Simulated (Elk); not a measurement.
## AlN (F-43m): optical spectra by all-electron TDDFT kernels and BSE

Can a cheap TDDFT kernel stand in for the Bethe-Salpeter equation in AlN (F-43m)?

Program: Elk 11.2.3 (patched build). Level of theory: PBE with a scissors shift, linear response and BSE, all-electron APW+lo. Results are calculated unless marked as measured.

Report form: the programs' logs are mostly left out.

## Step 1: The structure

It takes space group F-43m (No. 216, cubic). The conventional cell has a = 4.368 Å, b = 4.368 Å, c = 4.368 Å, α = 90.00°, β = 90.00°, γ = 90.00°. Nearest to Al lie 4 N at 1.89 Å. N has 4 Al at 1.89 Å nearest. Farther neighbours and most contacts between anions are not listed.

Structure file:

```cif
data_structure
_symmetry_space_group_name_H-M 'P 1'
_symmetry_Int_Tables_number 1
_cell_length_a 3.0886
_cell_length_b 3.0886
_cell_length_c 3.0886
_cell_angle_alpha 60.000
_cell_angle_beta 60.000
_cell_angle_gamma 60.000
_cell_volume 20.83
loop_
_atom_site_label
_atom_site_type_symbol
_atom_site_fract_x
_atom_site_fract_y
_atom_site_fract_z
_atom_site_occupancy
Al1 Al 0.00000 0.00000 0.00000 1
N2 N 0.75000 0.75000 0.75000 1
```

The cell and positions are those that the Materials Project relaxed with its own functionals (PBE, PBE+U or r2SCAN), kept fixed. This is not the form that AlN usually takes at ambient conditions.

## Step 2: Ground state

Input file elk.in:

```
tasks
  0

xctype
  20

rgkmax
  8.5

gmaxvr
  18.0

lmaxapw
  10

lmaxo
  8

nxlo
  2

lorbcnd
  .true.

autolinengy
  .true.

tshift
  .false.

ngridk
  8 8 8

swidth
  0.0005

maxscl
  80

sppath
  './'

avec
  -0.0000000000 4.1271496856 4.1271496856
  4.1271496856 -0.0000000000 4.1271496856
  4.1271496856 4.1271496856 -0.0000000000

atoms
  2
  'Al.in'
  1
  0.0000000000 0.0000000000 0.0000000000
  'N.in'
  1
  0.7500000000 0.7500000000 0.7500000000
```

Run with:

```bash
$ OMP_NUM_THREADS=4 elk > log
```

Elapsed: 27 s, on 4 threads of Arm Neoverse V1, shared host; peak memory 0.12 GiB.

Gap 3.32 eV, least direct gap 4.19 eV on this mesh.

## Step 3: TB09 potential

The TB09 potential is fitted to give wider gaps than a GGA at the cost of a density functional; the difference of the two least direct gaps sets the scissors shift.

elk.in, as its differences from that of step 2:

```diff
@@ -4,3 +4,3 @@
 xctype
-  20
+  100 208 12
 
@@ -18,9 +18,3 @@
 
-nxlo
-  2
-
 lorbcnd
-  .true.
-
-autolinengy
   .true.
@@ -37,3 +31,12 @@
 maxscl
-  80
+  35
+
+mixtype
+  3
+
+epspot
+  1.e-5
+
+epsengy
+  1.0
```

Run with:

```bash
$ OMP_NUM_THREADS=4 elk > log
```

Elapsed: 66 s, on 4 threads; peak memory 0.13 GiB.

Gap 4.89 eV, least direct gap 5.54 eV on this mesh. The potential's own target was not met, but the gap had settled. The shift taken is 1.342 eV.

## Step 4: Shifted mesh for spectra

Spectra converge faster on a mesh shifted off the symmetry points, so the states are solved again there.

elk.in, as its differences from that of step 3:

```diff
@@ -4,3 +4,3 @@
 xctype
-  100 208 12
+  20
 
@@ -18,3 +18,9 @@
 
+nxlo
+  2
+
 lorbcnd
+  .true.
+
+autolinengy
   .true.
@@ -25,3 +31,3 @@
 ngridk
-  8 8 8
+  4 4 4
 
@@ -31,12 +37,9 @@
 maxscl
-  35
+  80
 
-mixtype
-  3
+vkloff
+  0.05 0.15 0.25
 
-epspot
-  1.e-5
-
-epsengy
-  1.0
+nempty
+  10
```

Run with:

```bash
$ OMP_NUM_THREADS=4 elk > log
```

Run time: 38 s. Hardware: 4 threads; peak memory 0.13 GiB; 2.4 min of CPU time.

Gap 3.48 eV, least direct gap 4.44 eV on this mesh.

## Step 5: Independent particles

The simplest spectrum: a sum over transitions, no local fields.

elk.in, as its differences from that of step 4:

```diff
@@ -1,3 +1,4 @@
 tasks
-  0
+  120
+  121
 
@@ -33,8 +34,2 @@
 
-swidth
-  0.0005
-
-maxscl
-  80
-
 vkloff
@@ -44,2 +39,20 @@
   10
+
+swidth
+  0.00551
+
+scissor
+  0.04930
+
+gmaxrf
+  2.5
+
+wplot
+  290 100 0
+  0.0 0.5342
+
+optcomp
+  1 1
+  2 2
+  3 3
```

Run with:

```bash
$ OMP_NUM_THREADS=4 elk > log
```

Wall time 1.2 s (4 threads); peak memory 0.08 GiB; 3.7 s of CPU time.

ε(0) = 4.53, tallest peak 12.5 at 8.32 eV.

## Step 6: RPA with local fields

Local fields come in through the Hartree kernel.

elk.in, as its differences from that of step 5:

```diff
@@ -1,4 +1,3 @@
 tasks
-  120
-  121
+  320
 
@@ -47,3 +46,3 @@
 gmaxrf
-  2.5
+  1.5
 
@@ -57,2 +56,5 @@
   3 3
+
+fxctype
+  1
```

Run with:

```bash
$ OMP_NUM_THREADS=4 elk > log
```

Elapsed: 2.3 s, on 4 threads; peak memory 0.09 GiB; 8.1 s of CPU time.

ε(0) = 4.28, tallest peak 11.5 at 8.32 eV.

## Step 7: Bootstrap kernel

The bootstrap kernel is long-ranged and tied to the screening, and can bind an exciton.

elk.in, as its differences from that of step 6:

```diff
@@ -58,3 +58,3 @@
 fxctype
-  1
+  210
```

Run with:

```bash
$ OMP_NUM_THREADS=4 elk > log
```

Run time: 2.3 s. Hardware: 4 threads; peak memory 0.09 GiB.

ε(0) = 4.97, tallest peak 16.3 at 7.92 eV.

## Step 8: Adiabatic LDA kernel

A local kernel lacks the 1/q² term that binds excitons in a solid.

elk.in, as its differences from that of step 7:

```diff
@@ -58,3 +58,3 @@
 fxctype
-  210
+  3
```

Run with:

```bash
$ OMP_NUM_THREADS=4 elk > log
```

Elapsed: 2.9 s, on 4 threads; peak memory 0.09 GiB.

ε(0) = 4.38, tallest peak 11.8 at 8.32 eV.

## Step 9: Inverse dielectric matrix

The static inverse dielectric matrix screens the electron-hole attraction in the next steps.

elk.in, as its differences from that of step 8:

```diff
@@ -1,3 +1,3 @@
 tasks
-  320
+  180
 
@@ -46,3 +46,3 @@
 gmaxrf
-  1.5
+  2.5
 
@@ -56,5 +56,2 @@
   3 3
-
-fxctype
-  3
```

Run with:

```bash
$ OMP_NUM_THREADS=4 elk > log
```

Run time: 27 s. Hardware: 4 threads; peak memory 0.09 GiB.

## Step 10: BSE

Light makes an electron and a hole together. The Bethe-Salpeter equation adds their screened attraction and their exchange, in a window of bands around the gap.

elk.in, as its differences from that of step 9:

```diff
@@ -1,3 +1,5 @@
 tasks
-  180
+  185
+  186
+  187
 
@@ -57,2 +59,8 @@
 
+nvbse
+  3
+
+ncbse
+  3
+
 sppath
```

Run with:

```bash
$ OMP_NUM_THREADS=4 elk > log
```

Elapsed: 27 s, on 4 threads; peak memory 0.11 GiB.

ε(0) = 4.80, tallest peak 15.6 at 7.07 eV; lowest state 5.020 eV.

The ε₂, BSE has structure finer than the step of the table below, so its rows give means over 0.5 eV, whole bins alone (the curve runs from 0 to 14.5 eV). Peaks (eV: height): 5.06: 6.72, 5.86: 9.09, 7.07: 15.6, 10.43: 7.09.

Broadening 0.15 eV; scissors 1.34 eV from TB09; shifted mesh; transition window only; mean of xx, yy and zz. Limits: finite bands, cutoff and mesh; coarse k mesh; exciton not shown settled in the k mesh. Table of ε₂, BSE by photon energy; means over each step:

```
photon energy (eV)  ε₂, BSE
               0.5   0.0113
               1.0   0.0236
               1.5   0.0377
               2.0   0.0555
               2.5   0.0796
               3.0    0.116
               3.5    0.178
               4.0    0.314
               4.5    0.858
               5.0     4.76
               5.5     4.03
               6.0     6.81
               6.5     4.94
               7.0     13.9
               7.5     9.00
               8.0     5.69
               8.5     5.50
               9.0     2.91
               9.5     1.32
              10.0     3.17
              10.5     6.24
              11.0     5.25
              11.5     3.88
              12.0     3.29
              12.5     2.16
              13.0     2.37
              13.5     1.69
              14.0     1.68
```

## Step 11: BSE, triplet (no exchange term)

elk.in, as its differences from that of step 10:

```diff
@@ -65,2 +65,5 @@
 
+hxbse
+  .false.
+
 sppath
```

Run with:

```bash
$ OMP_NUM_THREADS=4 elk > log
```

Elapsed: 19 s, on 4 threads; peak memory 0.1 GiB.

The lowest triplet lies at 4.953 eV; without spin-orbit coupling triplets are dark, so no spectrum is read.

## Step 12: BSE, no direct term

elk.in, as its differences from that of step 11:

```diff
@@ -65,3 +65,3 @@
 
-hxbse
+hdbse
   .false.
```

Run with:

```bash
$ OMP_NUM_THREADS=4 elk > log
```

It took 9.2 s on 4 threads; peak memory 0.11 GiB.

ε(0) = 3.98, tallest peak 11.7 at 8.52 eV; lowest state 5.814 eV.

## Step 13: BSE, fewer transitions

elk.in, as its differences from that of step 12:

```diff
@@ -60,9 +60,6 @@
 nvbse
-  3
+  2
 
 ncbse
-  3
-
-hdbse
-  .false.
+  2
```

Run with:

```bash
$ OMP_NUM_THREADS=4 elk > log
```

Elapsed: 21 s, on 4 threads; peak memory 0.1 GiB.

ε(0) = 4.17, tallest peak 15.2 at 7.07 eV; lowest state 5.024 eV.

## Step 14: BSE, beyond Tamm-Dancoff

elk.in, as its differences from that of step 13:

```diff
@@ -60,6 +60,9 @@
 nvbse
-  2
+  3
 
 ncbse
-  2
+  3
+
+bsefull
+  .true.
```

Run with:

```bash
$ OMP_NUM_THREADS=4 elk > log
```

Wall time 45 s (4 threads); peak memory 0.13 GiB; 2.8 min of CPU time.

ε(0) = 4.80, tallest peak 15.6 at 7.07 eV; lowest state 5.018 eV.

## Step 15: BSE, no conduction bands

elk.in, as its differences from that of step 14:

```diff
@@ -63,6 +63,3 @@
 ncbse
-  3
-
-bsefull
-  .true.
+  0
```

Run with:

```bash
$ OMP_NUM_THREADS=4 elk > log
```

Elapsed: 0.32 s, on 4 threads; peak memory 0.07 GiB.

The run stopped with an error after 0.32 s.

The program's words: Error(genidxbse): invalid number of valence or conduction transition states : 3 0

The fault put into this input: no conduction bands.

## Step 16: The spectra together

All on the shifted 4×4×4 mesh, broadened by 0.15 eV. Times are wall times on 4 threads of Arm Neoverse V1, shared host, good to a factor of about two. BSE times leave out the screening step.

```
                          level  ε(0)  tallest peak (eV)  height  lowest state (eV)  binding (eV)   time
          independent particles  4.53               8.32    12.5                  -             -  1.2 s
          RPA with local fields  4.28               8.32    11.5                  -             -  2.3 s
               bootstrap kernel  4.97               7.92    16.3                  -             -  2.3 s
           adiabatic LDA kernel  4.38               8.32    11.8                  -             -  2.9 s
                            BSE  4.80               7.07    15.6              5.020         0.766   27 s
BSE, triplet (no exchange term)     -                  -       -              4.953         0.833   19 s
            BSE, no direct term  3.98               8.52    11.7              5.814        -0.028  9.2 s
         BSE, fewer transitions  4.17               7.07    15.2              5.024         0.761   21 s
       BSE, beyond Tamm-Dancoff  4.80               7.07    15.6              5.018         0.767   45 s
```

## Step 17: Results

| Item | Value |
| --- | --- |
| PBE gap | 3.32 eV |
| TB09 gap | 4.89 eV (loop not fully converged; the shift rests on it) |
| lowest exciton, BSE | 5.02 eV (not settled in the k mesh) |
| kernel nearest to BSE | bootstrap kernel |

**Reading.** Judged by the weight under ε₂ up to 1 eV above the direct gap, bootstrap kernel comes nearest to BSE (63 % of it); the others hold 34 % (independent particles), 33 % (adiabatic LDA kernel) and 33 % (RPA with local fields). BSE puts the lowest exciton at 5.02 eV, 0.77 eV under the least direct gap on this mesh; one mesh cell's Coulomb term is 0.87 eV, so the binding is not shown settled. Local fields lower ε(0) from 4.53 to 4.28. BSE gives 4.80 from its narrow window of bands, against 3.98 without the direct term. No kernel puts its tallest peak under the direct gap; smaller peaks under it are not judged by this test. The variant «triplet (no exchange term)» moves the lowest state by −0.067 eV. The variant «no direct term» moves the lowest state by +0.794 eV. The variant «fewer transitions» moves the lowest state by +0.004 eV. The variant «beyond Tamm-Dancoff» moves the lowest state by −0.001 eV. The mesh is coarse, so peak shapes are jagged and only trends between levels carry over. The shifted mesh breaks the symmetry, so axes that should agree can differ.

[Paths, hosts, dates, memory and timing lines, banners, echoed tables and standing remarks are left out of the program output.]

[Logs are printed without paths, hosts, clocks, repeated set-up lines and the standing remarks that a program may print on its own settings, such as how far it seeks lower states.]

[Runs of the session that timed out or met a known fault of the program may be left out.]

[Hosts, paths, dates, database ids (printed as entryN), source tags and the programs' standing remarks are cut or masked in the printed files.]
